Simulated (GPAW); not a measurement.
ZnS2 (Pa-3), treated twice.

```xyz
12
Lattice="5.9454 0.0000 0.0000 0.0000 5.9454 0.0000 0.0000 0.0000 5.9454" Properties=species:S:1:pos:R:3 pbc="T T T"
Zn    2.9727    2.9727    0.0000
Zn    2.9727    0.0000    2.9727
Zn    0.0000    2.9727    2.9727
Zn    0.0000    0.0000    0.0000
S     0.5960    5.3494    2.3767
S     5.3494    2.3767    0.5960
S     2.3767    0.5960    5.3494
S     3.5687    3.5687    3.5687
S     5.3494    0.5960    3.5687
S     0.5960    3.5687    5.3494
S     3.5687    5.3494    0.5960
S     2.3767    2.3767    2.3767
```

The cell and positions are those that the Materials Project relaxed with its own functionals (PBE, PBE+U or r2SCAN), kept fixed.

The first (GPAW, G0W0 on LDA, PAW, 2×2×2 mesh, 328 bands, screening to 78 eV, Godby-Needs plasmon pole) moved the gap on the mesh from 1.64 eV to 2.74 eV.

Q: What gap does the second give (GPAW, G0W0 on LDA, extrapolated in the cutoff, PAW, 2×2×2 mesh, screening to 130 eV, Godby-Needs plasmon pole)?

2.77 eV, that is +0.03 eV from the first. 

These stock PAW sets were not made for GW.

In the G0W0, extrapolated in the cutoff run levels were corrected at 1 k point alone, so a gap called «on the mesh» is the least over those, and an edge elsewhere would be missed.

Wall times in the study that this comes from, which may hold more runs than are used here (GPAW, LDA, ZnS2, 12 atoms, cutoff 600 eV), on shared hosts:

| run | k-mesh | bands | screening cutoff | frequencies | hardware | wall time |
| --- | --- | --- | --- | --- | --- | --- |
| SCF | 4×4×4 | – | – | – | 8 MPI ranks of Arm Neoverse V1 | 80 s |
| states at fixed density | 2×2×2 | 717 | – | – | 4 MPI ranks of Arm Neoverse V1 | 6.6 min |
| G0W0 | 2×2×2 | 328 | 78 eV | plasmon pole | 8 MPI ranks of Arm Neoverse V1 | 79 s |
| G0W0 | 2×2×2 | – | 130 eV | plasmon pole | 8 MPI ranks of Arm Neoverse V1 | 6.9 min |

Each time is that of one step. Some steps read the files of earlier runs, which need not all be listed here.

[Paths, hosts, dates, memory and timing lines, banners, echoed tables and standing remarks are left out of the program output.]

[Logs are printed without paths, hosts, clocks, repeated set-up lines and the standing remarks that a program may print on its own settings, such as how far it seeks lower states.]

[Runs of the session that timed out or met a known fault of the program may be left out.]

[Hosts, paths, dates, database ids (printed as entryN), source tags and the programs' standing remarks are cut or masked in the printed files.]
